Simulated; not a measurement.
# V_Mg (0) in a 56-atom cell of MgSc2S4 (Fd-3m), part 2 of 2

Wanted: the geometry of V_Mg at charge 0 in MgSc2S4 (Fd-3m), and the states that it brings. We take a cell of 56 host atoms with 1 Mg taken out.

Plane-wave PAW DFT, PBEsol; relaxation and single points of a defect supercell.

So far: The structure; Relaxing the atoms, PBEsol.

**3. Single point on the relaxed structure**

Level of this step: plane-wave PAW DFT, PBEsol; single point of a neutral defect supercell on the structure relaxed with PBEsol.

The relaxed structure is kept and the sampling changed to a 2×2×2 shifted mesh. This run also reports how far each state near the gap is spread.

The sampling is now a 2×2×2 shifted mesh.

Contents of q0.point/input.yaml:

```yaml
crystal:
  checkpoint: "../q0.relax.run"
  host: checkpoint
basis:
  ecutwfc: 420
  xc_grid: 2
hamiltonian:
  xc: pbesol
kpoints:
  mp_grid: { grid: [2, 2, 2], shift: [0.5, 0.5, 0.5] }
scf:
  occupations: { method: fermi_dirac, width: 0.01 }
  max_iter: 80
output:
  forces: true
  eigenvalues: true
  charged_corrections:
    epsilon: 6.61
    static_epsilon: 15.67
    defect_position: [0.25, 0.75, 0.75]
  eigenstates: { localisation: true }
  populations: true
  band_densities: [{ bands: [v1, v1] }, { bands: [c1, c1] }]
  write_density: true
  write_potential: true
  volumetric_format: npy
  elf: true
checkpoint:
  read: "../q0.relax.run"
  write: "../q0.point.run"
  compress: false
  write_wavefunctions: false
  write_every: 100000
```

Started as:

```sh
dft run input.yaml --threads 4 --pin off --max-ram 14131MiB --backend cpu --events-out ev --progress --plain --runs-dir out
```

Numbers of over 12 decimals in the logs are rounded to 6 here.

Output:

```text
[...]
crystal.checkpoint: the structure is that of <dir>, a `relax` run, at its step 6: its result, under pbesol at a charge of 0 e; 55 atoms read, 0 with a starting moment; crystal.structure_sha256 for this input is
[...]
Crystal: 55 atoms, lattice volume = 1184.527 Å³
Basis set: ecut = 420 eV, 23031 PW (Γ), exchange–correlation on 144×144×144 points (8 copies of the dense FFT grid, shifted against one another)
Bands: 274, of which v1, the nominal top of the filled ones, is band 219 counted from 1 (218 counted from 0)
Symmetry: 1 space group operations
[...]
k-points: 4 of 8 (time reversal used)
[...]
Stability of the state it starts from, as read at its close in the unpolarized treatment: not read negative (Ritz values of 1 − χ₀K, real part plus size of imaginary part, from 1.1 to 1.2, by its mixing steps under no symmetry)
[...]
iter 1 solved again at ethr=1.38e-5 eV; its pass at ethr=3.10e-3 eV (dr2=6.05e-2 eV) is discarded
[...]
SCF iter  15: F=-75579.777822 eV  HF=-75579.777823 eV  |F-HF|=8.01e-8  |Δ(HF+E_count)|=   5.59e-8  Δρ=1.80e-6  dr2=9.21e-8  ethr=2.28e-11  ⟨swp⟩=7.5  Hψ=6930  notcnv=0
SCF 1 converged in 15 iterations: F = -75579.777822 eV  dr2 = 9.21e-8
[...]
SCF converged after 15 iterations
Free energy (F): -75579.777822 eV
[...]
Internal energy: -75579.750517 eV  (E = F + TS)
E sigma→0 (E₀):  -75579.764170 eV
Entropy (-TS):   -0.027306 eV (-0.496 meV/atom)
Fermi energy:    5.622942 eV
[...]
--- Forces (eV/Å), atoms counted from 1 ---
  atom   1  Mg    -0.00640190    -0.00149518    -0.00374417
  atom   2  Mg    -0.00655178    -0.01058808    -0.01141949
  [... 9 atoms left out ...]
  atom  12  Sc     0.00671472     0.02954746    -0.00862915
  atom  13  Sc    -0.02287503    -0.02380281     0.07512594
  [... 2 atoms left out ...]
  atom  16  Sc    -0.02373136     0.07301482    -0.02557222
  [... 2 atoms left out ...]
  atom  19  Sc     0.03061070    -0.00797152     0.00947216
  [... 1 atom left out ...]
  atom  21  Sc    -0.00534204     0.00941868     0.03119750
  [... 1 atom left out ...]
  atom  23  Sc     0.07207893    -0.02616254    -0.02426124
  [... 1 atom left out ...]
  atom  25  S      0.00540377    -0.01897622     0.03206089
  [... 11 atoms left out ...]
  atom  37  S     -0.01906190     0.02812406     0.01175273
  [... 3 atoms left out ...]
  atom  41  S     -0.00305657    -0.00110864     0.00352781
  [... 11 atoms left out ...]
  atom  53  S      0.02306186     0.00172378    -0.01291721
  [... 2 atoms left out ...]
  max |Σ_I F_I| component: 1.26e-4 eV/Å
--- Band table (eV) ---
[...]
[... further k-points left out ...]
--- Löwdin populations: 55 sites ---
  site symbol       q [e]
     0     Mg      8.5565
     1     Mg      8.5561
  [... 9 atoms left out ...]
    11     Sc     10.1915
    12     Sc     10.1923
  [... 2 atoms left out ...]
    15     Sc     10.1927
  [... 2 atoms left out ...]
    18     Sc     10.1917
  [... 1 atom left out ...]
    20     Sc     10.1921
  [... 1 atom left out ...]
    22     Sc     10.1930
  [... 1 atom left out ...]
    24      S      6.4395
  [... 11 atoms left out ...]
    36      S      6.4401
  [... 3 atoms left out ...]
    40      S      6.4385
  [... 11 atoms left out ...]
    52      S      6.4395
  [... 2 atoms left out ...]
  spilling = 0.004916 (of n_electrons = 438.000000)
--- Band densities, each state counted as filled ---
  window                                       electrons  max residual (eV)  cut levels
  bands: [v1, v1]                               2.000000             4.0e-9           0
  bands: [c1, c1]                               2.000000             2.9e-9           0
```

The job ended after 1.8 min (4 threads of Arm Neoverse V2, shared host; peak memory 5.5 GiB; 7.3 min of CPU time).

Reading the cycles: dr2 is the Hartree energy of the density residual (eV), the measure of convergence; HF is the Harris–Foulkes estimate of the energy, which meets the free energy F at convergence.

Under PBEsol at a 2×2×2 shifted mesh the largest force component on this structure is 0.08 eV/Å.

From eigenstates.tsv, first k-point; energies on the run's zero. The participation number counts the atoms that a state is spread over, of 55; bands count from 0.

| spin | band | energy (eV) | occupation | participation | largest share on | share |
| --- | --- | --- | --- | --- | --- | --- |
| both | 214 | 5.160 | 2.00 | 8.6 | S41 | 0.31 |
| both | 215 | 5.261 | 2.00 | 33.0 | S29 | 0.05 |
| both | 216 | 5.380 | 2.00 | 27.9 | S41 | 0.08 |
| both | 217 | 5.380 | 2.00 | 27.9 | S41 | 0.08 |
| both | 218 | 5.621 | 1.08 | 35.4 | S37 | 0.05 |
| both | 219 | 5.628 | 0.74 | 35.4 | S53 | 0.05 |
| both | 220 | 7.633 | 0.00 | 27.4 | Sc10 | 0.08 |
| both | 221 | 7.691 | 0.00 | 27.8 | Sc14 | 0.07 |
| both | 222 | 7.713 | 0.00 | 27.3 | Sc14 | 0.07 |
| both | 223 | 7.932 | 0.00 | 30.3 | Sc13 | 0.05 |
| both | 224 | 7.933 | 0.00 | 28.7 | Sc16 | 0.07 |

Valence electrons by atom (Löwdin), nearest atoms first, with the excess over far atoms of the same element, which can also hold differences between inequivalent host sites (the log counts sites from 0):

| atom | distance from the centre (Å) | electrons | excess |
| --- | --- | --- | --- |
| S41 | 2.43 | 6.439 | -0.242 |
| S37 | 2.43 | 6.440 | -0.240 |
| S25 | 2.44 | 6.440 | -0.241 |
| S53 | 2.44 | 6.440 | -0.241 |
| Sc19 | 4.32 | 10.192 | 0.012 |
| Sc12 | 4.32 | 10.191 | 0.012 |
| Sc21 | 4.32 | 10.192 | 0.012 |
| Sc13 | 4.32 | 10.192 | 0.012 |

Electrostatic potential energy in the ac plane at fractional y = 0.750, through the centre, with atoms of Mg within 0.45 Å of it. With pseudopotentials it is smooth inside the atoms' cores, unlike the true potential.

Ten even steps from '_' (2 eV) to '@' (12 eV), each cell a mean:
```
%%%%%%%%%%%%@@@@@@@@%%%%%%%%%%%%##******####%%%%##******####
%%%%%%%%%%@@@@@@@@@@%%%%%%%%%%##**++====++**####**==--==++##
%%%%%%%%%%@@@@@@@@@@%%%%%%%%%%##++--::::--++****==::..::==**
%%%%%%%%%%@@@@@@@@@@@@%%%%%%%%##**==::::--++****==::::--==**
%%@@@@@@@@@@@@@@@@@@@@@@@@@@%%%%##++====++**##****====++**##
%%@@@@@@@@@@@@@@@@@@@@@@@@@@@@%%##********########******##%%
%%@@@@@@@@@@@@@@@@@@@@@@@@@@@@%%##**++++**######****++****##
%%@@@@@@@@@@@@@@@@@@@@@@@@@@%%##**==----==******++==--==++##
%%%%%%%%%%@@@@@@@@@@%%%%%%%%%%##++--....--++****==::..::==**
%%%%%%%%%%@@@@@@@@@@%%%%%%%%%%##**==::::==++****++--::--++**
%%%%%%%%%%@@@@@@@@@@%%%%%%%%%%%%##**++++**######**++++++**##
%%%%%%%%%%%%%%%%%%%%%%%%%%%%%%%%%%########%%%%%%%%########%%
%%####******########******####%%%%%%%%%%%%%%%%%%%%%%%%%%%%%%
##**++==--==******++==--==++##%%%%%%%%##%%%%%%%%%%%%%%%%%%%%
##**==::..--++****==::..::==**##%%####******++++****####%%%%
##**==::::--++****==::::--++##%%%%####++--..__..::==**##%%%%
%%##**++==++**##****++==++**##%%%%%%**--__________..++##%%%%
%%####******########******##%%%%%%%%**::____________==##%%%%
%%##****++**######********##%%%%%%%%**::____________==##%%%%
##**++----==++****++==--==**##%%%%%%**==..________::++##%%%%
##**--::..--++****==::..::++**%%%%####**++--::--==++**##%%%%
##**==::::--++****==--::--++##%%%%%%####################%%%%
%%##**++++++**####**++++++**##%%%%%%%%%%%%%%%%%%%%%%%%%%%%%%
%%%%########%%%%%%##########%%%%%%%%%%%%%%%%%%%%%%%%%%%%%%%%
```
Columns run along a (10.6 Å; values clipped at the 3rd and 97th percentile), rows up along c (10.6 Å). Atoms in or near the plane, at fractional coordinates: Mg at (0.75, 0.25).

ELF in the ac plane at fractional y = 0.750, through the centre, with atoms of Mg within 0.45 Å of it. It is the smooth field of the valence electrons, not physical close to the nuclei.

Ten even steps from '0' (0.01) to '9' (0.61), each cell a mean:
```
012221000122211012232111233210
125774100367642124676422577531
137996200489962136788523688752
136886200479852136787523688752
012332000134320024565211356531
000000000000000012322100123210
001110000011100013443101234421
124664100256631125776312577742
137996200489952136888523688752
136886200489852125787523688752
024543100245531013454212455421
001111000011110001111000111110
011222111122210012221000112210
124565322466531124664201356541
136787533688752136897312589852
136887523688862125896101389741
024665311356641013441354125420
012322100123210000111645401100
013443101234421001211556302210
136776422578752114773121157631
147887523689862136997311599852
136776423678752126886311478752
013444212345421013443100244431
001111000111110001111000011110
```
Columns run along a (10.6 Å), rows up along c (10.6 Å). Atoms in or near the plane, at fractional coordinates: Mg at (0.75, 0.25).

Valence density in the ac plane at fractional y = 0.750, through the centre, with atoms of Mg within 0.45 Å of it. It is the smooth field of the valence electrons, not physical close to the nuclei.

Values in e/Å³, 13 rows by 16 columns, each cell a mean:
```
 0  0  0  0  0  0  0  0  0  0  0  0  0  0  0  0
 0  0  0  0  0  0  0  0  0  0  0  0  0  0  0  0
 0  0  0  0  0  0  0  0  0  0  0  0  0  0  0  0
 0  0  0  0  0  0  0  0  0  0  0  0  0  0  0  0
 0  0  0  0  0  0  0  0  0  0  0  0  0  0  0  0
 0  0  0  0  0  0  0  0  0  0  0  0  0  0  0  0
 0  0  0  0  0  0  0  0  0  0  0  0  0  0  0  0
 0  0  0  0  0  0  0  0  0  0  0  0  0  0  0  0
 0  0  0  0  0  0  0  0  0  0  0  0  0  0  0  0
 0  0  0  0  0  0  0  0  0  0  0  7 12  0  0  0
 0  0  0  0  0  0  0  0  0  0  0  1  2  0  0  0
 0  0  0  0  0  0  0  0  0  0  0  0  0  0  0  0
 0  0  0  0  0  0  0  0  0  0  0  0  0  0  0  0
```
Columns run along a (10.6 Å), rows up along c (10.6 Å). Atoms in or near the plane, at fractional coordinates: Mg at (0.75, 0.25).

From the caveats of place-levels on the PBEsol run of this state at a 2×2×2 shifted mesh, each cut to its opening words:

- charge 0: its displacements don't fall off away from the defect: farther atoms stand 0.017 Å off the host's places

**4. Outcome**

```json
{
 "charge": "0",
 "total moment": "none, the run has no spin polarisation",
 "energy gained in the first finished relaxation of this state as set up": "0.85 eV, from the randomly displaced start",
 "largest displacement from the ideal sites": "0.07 Å",
 "atoms nearest to the centre": "S 2.43, S 2.43, S 2.44, S 2.44, Sc 4.32, Sc 4.32, Sc 4.32, Sc 4.32, Sc 4.32, Sc 4.32, Sc 4.33, Sc 4.33, Sc 4.33, Sc 4.34 Å",
 "states at the filling edge": "filled in part"
}
```

**Reading.** At charge 0 the cell relaxes by 0.85 eV from its start (a figure that depends in part on that start) in its first finished relaxation; after the last one (PBEsol) atoms stand up to 0.07 Å from the ideal sites. place-levels (PBEsol) holds charge 0 at 2 μB (lowest) and 0 μB (0.00 eV over the lowest), and puts (+1/0) at 0.00 eV (with band filling) and (0/−1) at 0.09 eV above the valence top, with a gap of 1.46 eV. The energy fell by 0.854 eV from the randomly displaced start; against the sites as typed, Sc16 ends farthest off, by 0.07 Å, once the mean shift is taken out. Under PBEsol at a 2×2×2 shifted mesh, some levels at the filling edge are filled in part, under a smearing of 0.01 eV. Keep in mind: PBEsol makes the gap too small and tends to spread out bound carriers.

[Logs are printed without paths, hosts, clocks, repeated set-up lines and the standing remarks that a program may print on its own settings, such as how far it seeks lower states.]

[Hosts, paths, dates, database ids (printed as entryN), source tags and the programs' standing remarks are cut or masked in the printed files.]

[A defect's name tells the site on which it was built; relaxed atoms can leave that site.]

[For some hosts the program warned that the k-mesh of the response run may be too coarse for force constants and the static dielectric constant; such warnings are not shown here.]
